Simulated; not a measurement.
# CsAuBr3 (I4/mmm): the gap up the ladder of methods, part 2 of 2

Aim: the gap of CsAuBr3 (I4/mmm) at several levels of theory on one structure, with the time that each takes.

Density functionals, hybrids and G0W0, plane waves, PAW. Known limits of the many-body steps: finite bands, screening cutoff and k mesh; no spin-orbit coupling in G0W0; d shells not analysed.

So far. Step 4 (HSE06 on the 4×4×4 mesh): Over mesh and listed points the gap is 1.368 eV, from k = (-0.221, 0.221, 0.221) to k = (0.250, -0.250, 0.250). The least direct gap found is 1.396 eV, at k = (-0.221, 0.221, 0.221). On the 4×4×4 mesh alone the same run gives 1.413 eV, so that mesh misses an edge of HSE06: 1.413 − 1.368 = +0.045 eV. HSE06 against LDA: 1.368 − 0.858 = +0.510 eV, with the same mesh, files and cutoff, and both edges at the same k points.

In doubt: one-shot GW on d or f shells is unsure (steps 6, 7), so the values of those runs are not to be relied on; masses and optical values from hybrid runs of this build are listed as unsure (step 7), which bears on the screening that GW takes from such a start.

## Step 6: G0W0@LDA, 4×4×4 mesh, 2873 empty bands, screening to 240 eV, hard PAW files

G0W0 replaces the xc potential by a self-energy built once from the orbitals of the start. Levels are corrected in the window of bands that the input names, at points of the mesh.

This step: G0W0 on LDA, plane waves, PAW.

Input file input.yaml:

```yaml
crystal:
  lattice:
    - [-3.8796, 3.8796, 5.65395]
    - [3.8796, -3.8796, 5.65395]
    - [3.8796, 3.8796, -5.65395]
  atoms:
    - { symbol: Cs, position: [0.75, 0.25, 0.5] }
    - { symbol: Cs, position: [0.25, 0.75, 0.5] }
    - { symbol: Au, position: [0.0, 0.0, 0.0] }
    - { symbol: Au, position: [0.5, 0.5, 0.0] }
    - { symbol: Br, position: [0.222, 0.222, 0.444] }
    - { symbol: Br, position: [0.222, 0.778, 0.0] }
    - { symbol: Br, position: [0.778, 0.778, 0.556] }
    - { symbol: Br, position: [0.778, 0.222, 0.0] }
    - { symbol: Br, position: [0.7122, 0.7122, 0.0] }
    - { symbol: Br, position: [0.2878, 0.2878, 0.0] }
kpoints:
  mp_grid: { grid: [4, 4, 4] }
hamiltonian:
  xc: lda
  pseudopotentials: { kind: paw, source: dft }
scf:
  occupations: { method: fixed }
gw:
  n_empty_bands: 2873
  ecut_chi: 240.0
  qp_bands: [v3, c3]
  qp_kpoints: band_edges
  screening: { model: contour_deformation }
```

The run is started by

```
$ dft run input.yaml --threads 16 --pin off --max-ram 82944MiB --backend cuda --events-out ev --progress --plain --runs-dir out --devices 1 --max-vram 78GiB
```

Numbers of over 12 decimals in the logs are rounded to 6 here.

Log:

```text
GPUs: using 1 of 1 available (devices: 1).
[...]
Crystal: 10 atoms, lattice volume = 340.397 Å³
Basis set: ecut = 680 eV, 13677 PW (Γ)
Bands: 95, of which v1, the nominal top of the filled ones, is band 79 counted from 1 (78 counted from 0)
Symmetry: 16 space group operations
[...]
k-points: 13 of 64
[...]
12    77      4.6466   -23.7532     3.1764   -19.7420  0.6840     3.6944     3.8117  root ?
    12    78      4.6466   -23.7532     3.1764   -19.7420  0.6840     3.6944     3.8117  root ?
    12    79      4.6576   -20.0763     2.5544   -16.5317  0.7014     3.6032     3.6674  root
    12    80      6.9666   -20.3513    -2.6992   -23.2228  0.6778     7.1413     7.1389  root
    12    81      9.5178   -13.8749    -4.5125   -18.8372  0.6622     9.9611     9.9676  root
    12    82     10.5338    -4.9179    -3.9818    -9.4427  0.7686    11.0991    11.0767  root
[key lines of the parts left out:]
SCF converged after 10 iterations
```

The job ended after 8.4 min (1 × NVIDIA GB200 (shared by 2 runs) with 16 threads of Arm Neoverse V2, shared host; peak memory 37 GiB).

This step gave:

| Quantity | Value |
| --- | --- |
| bands summed | 2952 |
| RPA ε∞ on this mesh (eigenvalues) | 3.897, 11.72, 11.72 |
| plane waves in the screening matrix | 2799 |
| G0W0 gap over the corrected points | 1.614 eV |
| k of the valence top | 0.25, -0.25, 0.25 |
| k of the conduction bottom | 0.25, -0.25, 0.25 |
| starting gap on the mesh | 0.9012 eV |
| Z at the valence top | 0.7092 |
| Z at the conduction bottom | 0.7181 |
| least direct G0W0 gap over the corrected points | 1.614 eV |

Over all 13 irreducible mesh points the G0W0 gap is 1.614 eV, direct, at k = (0.250, -0.250, 0.250). The LDA gap of this run on the mesh is 0.901 eV. The two states that bound the G0W0 gap lie that far apart at the start, so the correction of the gap is 1.614 − 0.901 = +0.713 eV. The program marks 26 of the 78 corrected levels as in doubt (energies apart, Σc rises), neither edge state among them.

## Step 7: G0W0@HSE06, 4×4×4 mesh, 1564 empty bands, screening to 160 eV, hard PAW files

This step: G0W0 on HSE06, plane waves, PAW.

Changes to input.yaml since step 6:

```diff
@@ -19,3 +19,3 @@
 hamiltonian:
-  xc: lda
+  xc: hse06
   pseudopotentials: { kind: paw, source: dft }
@@ -24,4 +24,4 @@
 gw:
-  n_empty_bands: 2873
-  ecut_chi: 240.0
+  n_empty_bands: 1564
+  ecut_chi: 160.0
   qp_bands: [v3, c3]
```

Log:

```text
GPUs: using 1 of 1 available (devices: 1).
[...]
Crystal: 10 atoms, lattice volume = 340.397 Å³
Basis set: ecut = 680 eV, 13677 PW (Γ)
Bands: 95, of which v1, the nominal top of the filled ones, is band 79 counted from 1 (78 counted from 0)
Symmetry: 16 space group operations
[...]
k-points: 13 of 64
[...]
2    79      4.2170   -21.8236     2.4835   -18.7890  0.7419     3.6520     3.6659  root
     2    80      7.4430   -20.1653    -2.3441   -22.8107  0.7353     7.7485     7.7443  root
     2    81     10.6228   -12.6399    -4.2392   -17.0817  0.7381    10.8284    10.8253  root
[...]
12    79      4.0996   -23.5136     2.7692   -20.2656  0.7328     3.6098     3.6208  root
    12    80      7.3417   -19.8588    -2.5530   -22.7308  0.7321     7.6656     7.6607  root
    12    81     10.5549   -13.1110    -4.0782   -17.4173  0.7337    10.7895    10.7830  root
    12    82     11.4825    -4.6638    -3.5683    -8.3350  0.8106    11.5856    11.5853  root
```

Wall time 12 min (1 × NVIDIA GB200 (shared by 2 runs) with 16 threads); peak memory 16 GiB.

Numbers from this step:

* bands summed: 1643
* RPA ε∞ on this mesh (eigenvalues): 3.106, 6.532, 6.532
* plane waves in the screening matrix: 1519
* G0W0 gap over the corrected points: 2.013 eV
* k of the valence top: 0.25, -0.25, 0.25
* k of the conduction bottom: 0.25, -0.25, 0.25
* starting gap on the mesh: 1.417 eV
* Z at the valence top: 0.7539
* Z at the conduction bottom: 0.7623
* least direct G0W0 gap over the corrected points: 2.013 eV

Over 11 of 13 irreducible mesh points the G0W0 gap is 2.013 eV, direct, at k = (0.250, -0.250, 0.250). The HSE06 gap of this run on the mesh is 1.417 eV. The two states that bound the G0W0 gap lie that far apart at the start, so the correction of the gap is 2.013 − 1.417 = +0.596 eV. G0W0@HSE06 against G0W0@LDA with 1643 bands (a further run, in the table below): 2.013 − 1.626 = +0.387 eV, with the same mesh, files and cutoffs, and both edges at the same k points.

## Step 8: The ladder

Each gap is the least one over the points named; times are wall times on shared hosts, not benchmarks. A G0W0 time includes the run's own self-consistent start. Runs with listed points see these and the mesh alone, so an edge that moves elsewhere is missed. Rows marked * are further runs, not shown as steps, whose inputs differ from the G0W0 step on the same start in the columns given; solver thresholds can differ too.

| level | mesh | files, cutoff | bands summed, screening | points | gap (eV) | valence top | conduction bottom | least direct gap (eV) | time |
| --- | --- | --- | --- | --- | --- | --- | --- | --- | --- |
| LDA | 4×4×4 | soft_2 PAW, 420 eV | - | mesh and path | 0.858 | (-0.221, 0.221, 0.221) | (0.250, -0.250, 0.250) | 0.884 | 1.5 s |
| LDA+SOC | 4×4×4 | soft_2 PAW, 420 eV | - | mesh and listed points | 0.816 | (-0.221, 0.221, 0.221) | (0.250, -0.250, 0.250) | 0.844 | 2.8 s |
| HSE06 | 4×4×4 | soft_2 PAW, 420 eV | - | mesh and listed points | 1.368 | (-0.221, 0.221, 0.221) | (0.250, -0.250, 0.250) | 1.396 | 19 s |
| HSE06+SOC | 4×4×4 | soft_2 PAW, 420 eV | - | mesh and listed points | 1.343 | (-0.221, 0.221, 0.221) | (0.250, -0.250, 0.250) | 1.372 | 80 s |
| G0W0@LDA* | 4×4×4 | hard PAW, 680 eV | 851, 100 eV | all 13 irreducible mesh points | 1.627 | (0.250, -0.250, 0.250) | (0.250, -0.250, 0.250) | 1.627 | 58 s |
| G0W0@LDA* | 4×4×4 | hard PAW, 680 eV | 1643, 160 eV | all 13 irreducible mesh points | 1.626 | (0.250, -0.250, 0.250) | (0.250, -0.250, 0.250) | 1.626 | 3.1 min |
| G0W0@LDA | 4×4×4 | hard PAW, 680 eV | 2952, 240 eV | all 13 irreducible mesh points | 1.614 | (0.250, -0.250, 0.250) | (0.250, -0.250, 0.250) | 1.614 | 8.4 min |
| G0W0@LDA* | 6×6×6 | hard PAW, 680 eV | 851, 100 eV | 25 of 30 irreducible mesh points | 1.662 | (0.167, -0.333, 0.333) | (0.167, -0.333, 0.333) | 1.662 | 7.6 min |
| G0W0@HSE06 | 4×4×4 | hard PAW, 680 eV | 1643, 160 eV | 11 of 13 irreducible mesh points | 2.013 | (0.250, -0.250, 0.250) | (0.250, -0.250, 0.250) | 2.013 | 12 min |

## Step 9: What came out

| Quantity | Value |
| --- | --- |
| LDA, over mesh and path | 0.858 eV |
| LDA+SOC, over mesh and listed points | 0.816 eV |
| HSE06, over mesh and listed points | 1.368 eV |
| HSE06+SOC, over mesh and listed points | 1.343 eV |
| G0W0@LDA (2952 bands, 4×4×4), over all 13 irreducible mesh points | 1.614 eV |
| G0W0@HSE06, over 11 of 13 irreducible mesh points | 2.013 eV |
| known limits | finite bands, screening cutoff and k mesh; no spin-orbit coupling in G0W0; d shells not analysed |

**Reading.** The rows run from 0.816 eV (LDA+SOC) to 2.013 eV (G0W0@HSE06). They differ in mesh, files, plane-wave cutoff, bands and screening cutoff of G0W0 and the points over which the gap was sought as well as in level, so only pairs that share these are like for like. LDA+SOC against LDA: 0.816 − 0.858 = −0.042 eV, with the same mesh, set of files (read in its fully relativistic form for the spin-orbit run) and cutoff, and both edges at the same k points. The spin-orbit run sees mesh and listed points alone, so its gap is an upper bound: the coupling can move an edge off these points, and the change over the zone, its sign included where it is small, is not known. HSE06 against LDA: 1.368 − 0.858 = +0.510 eV, with the same mesh, files and cutoff, and both edges at the same k points. HSE06+SOC against HSE06: 1.343 − 1.368 = −0.025 eV, with the same mesh, set of files (read in its fully relativistic form for the spin-orbit run) and cutoff, and both edges at the same k points. The spin-orbit run sees mesh and listed points alone, so its gap is an upper bound: the coupling can move an edge off these points, and the change over the zone, its sign included where it is small, is not known. G0W0@HSE06 against G0W0@LDA with 1643 bands: 2.013 − 1.626 = +0.387 eV, with the same mesh, files and cutoffs, and both edges at the same k points. G0W0@LDA (2952 bands, 4×4×4) moves the gap of its own start on the mesh by 1.614 − 0.901 = +0.713 eV, between the same two levels. Over mesh and path, LDA puts the valence top at k = (-0.221, 0.221, 0.221), where no G0W0 correction was computed. The G0W0 gap over the whole zone is therefore not known from this run; at its settings it can only be equal to or under the 1.614 eV found, and no correction is carried over from another point. For the start itself the gap is 0.858 eV over mesh and path and 0.901 eV on the mesh of the G0W0 run, in runs that differ in files (soft_2 PAW and hard PAW) and plane-wave cutoff (420 eV and 680 eV). G0W0@HSE06 moves the gap of its own start on the mesh by 2.013 − 1.417 = +0.596 eV, between the same two levels. Over mesh and listed points, HSE06 puts the valence top at k = (-0.221, 0.221, 0.221), where no G0W0 correction was computed. The G0W0 gap over the whole zone is therefore not known from this run; at its settings it can only be equal to or under the 2.013 eV found, and no correction is carried over from another point. For the start itself the gap is 1.368 eV over mesh and listed points and 1.417 eV on the mesh of the G0W0 run, in runs that differ in files (soft_2 PAW and hard PAW) and plane-wave cutoff (420 eV and 680 eV). What spin-orbit coupling does to the G0W0 levels was not computed, so no sum with the G0W0 gap is formed. For G0W0@LDA: from 851 bands and 100 eV to 2952 bands and 240 eV the gap moves by 1.614 − 1.627 = −0.013 eV (rung by rung 1.627, 1.626, 1.614 eV); bands and screening cutoff rise together, so their parts are not told apart. A line in one over the bands through the two highest rungs gives 1.614 + (1.614 − 1.626) × 1643 / (2952 − 1643) = 1.599 eV, and through the pair below 1.626 + (1.626 − 1.627) × 851 / (1643 − 851) = 1.625 eV. The two agree within 0.03 eV and the same two states bound the gap in each rung, so 1.599 eV is taken as an estimate of the limit on this mesh. The other G0W0 rows are shown at one basis each (1643 bands), so their distance from the limit is not known here. With the 6×6×6 mesh in place of the 4×4×4 mesh and all else as in the G0W0@LDA row with 851 bands, the gap differs by 1.662 − 1.627 = +0.035 eV, and that of the start by 0.917 − 0.901 = +0.016 eV; an edge lies at another k point, so this need not be the shift of one pair of states. For G0W0@LDA (2952 bands, 4×4×4): the program marks 26 of the 78 corrected levels as in doubt (energies apart, Σc rises), neither edge state among them. The G0W0 runs are scalar-relativistic. One-shot GW is known to converge slowly in bands for compounds with shallow d shells. The cell holds Au; the filling of the d shell and its place against the gap were not analysed here. G0W0 is shown with one set of atomic data (hard PAW), so the error from the files is not known here. Failed or unusable runs of this series, left out of the table: G0W0@PBE0 (4×4×4 mesh, hard PAW files, 680 eV, 1564 empty bands) reached its time limit after 7 min.

[Paths, hosts, dates, memory and timing lines, banners, echoed tables and standing remarks are left out of the program output.]

[Logs are printed without paths, hosts, clocks, repeated set-up lines and the standing remarks that a program may print on its own settings, such as how far it seeks lower states.]

[Runs of the session that timed out or met a known fault of the program may be left out.]

[Cells called generated may have been cut or substituted from an entry of the Crystallography Open Database or the Materials Project.]

[Hosts, paths, dates, database ids (printed as entryN), source tags and the programs' standing remarks are cut or masked in the printed files.]

[Where an RPA ε∞ is given, it is that of the G0W0 mesh and is not shown converged in it. Names of k-points follow the symmetry that the program found, which can be lower than the space group named. Band edges on a path are those of the sampled points; other points can move an edge, and change direct to indirect where valleys lie close.]

[Hybrid gaps are those of their k-mesh and are not shown converged in it.]
